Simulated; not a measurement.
# Calculated records

Ta2CS2 (model structure) sheet: optical absorption. The cell holds 5 atoms: 2 Ta, 2 S and 1 C. Cell: a = 3.288 Å, b = 3.288 Å, c = 20.620 Å, α = 90.0°, β = 90.0°, γ = 60.0°. All Nb replaced by Ta in a single layer of Nb2CS2. Vacuum lies along c. The calculation used DFT, PBE, plane-wave PAW, default files, scalar-relativistic, independent-particle optical response without local fields (and 2 further levels or steps), with response mesh 18×18×1, line width 0.05 eV, carrier damping 0.05 eV, cutoff 420 eV, Fermi-Dirac occupations, smearing width 0.05 eV, geometry relaxed in one of its runs. The gap on the path is 0 eV, the strongest absorbance peak is 7.82 eV and the peak absorbance is 27.0 %. It took 3 runs, 24 s in all on 4 threads of AMD EPYC 9R45, shared host (the runs of this entry). At this level (PBE, independent particles) the Ta2CS2 sheet is metallic or nearly so and absorbs 5.1 % of green light at normal incidence. In the base run the highest peak of the absorbance, the carriers’ rise at the lowest energies apart, is 27.0 % of normally incident light, at 7.82 eV (E ∥ x, up to 20 eV). Values taken over the cell's volume include its vacuum. The program's warnings: optics band completion and optics on partly filled bands. The Fermi-Dirac width of 0.05 eV acts as an electron temperature of 580 K in the carriers' term. The carriers' damping of 0.05 eV is typed, not computed; it shapes the response at the lowest energies. The run has no spin polarisation; magnetic order or correlation, untested here, could change the spectrum. Spin-orbit coupling is left out although heavy atoms are present.

```xyz
5
Lattice="3.2880 0.0000 0.0000 1.6440 2.8475 0.0000 0.0000 0.0000 20.6200" Properties=species:S:1:pos:R:3
Ta    1.6440    0.9492    9.1268
Ta    3.2880    1.8983   11.4932
S     1.6440    0.9492   13.1177
S     3.2880    1.8983    7.5023
C     0.0000    0.0000   10.3100
```

[Logs are printed without paths, hosts, clocks, repeated set-up lines and the standing remarks that a program may print on its own settings, such as how far it seeks lower states.]

[Hosts, paths, dates, database ids (printed as entryN), source tags and the programs' standing remarks are cut or masked in the printed files.]
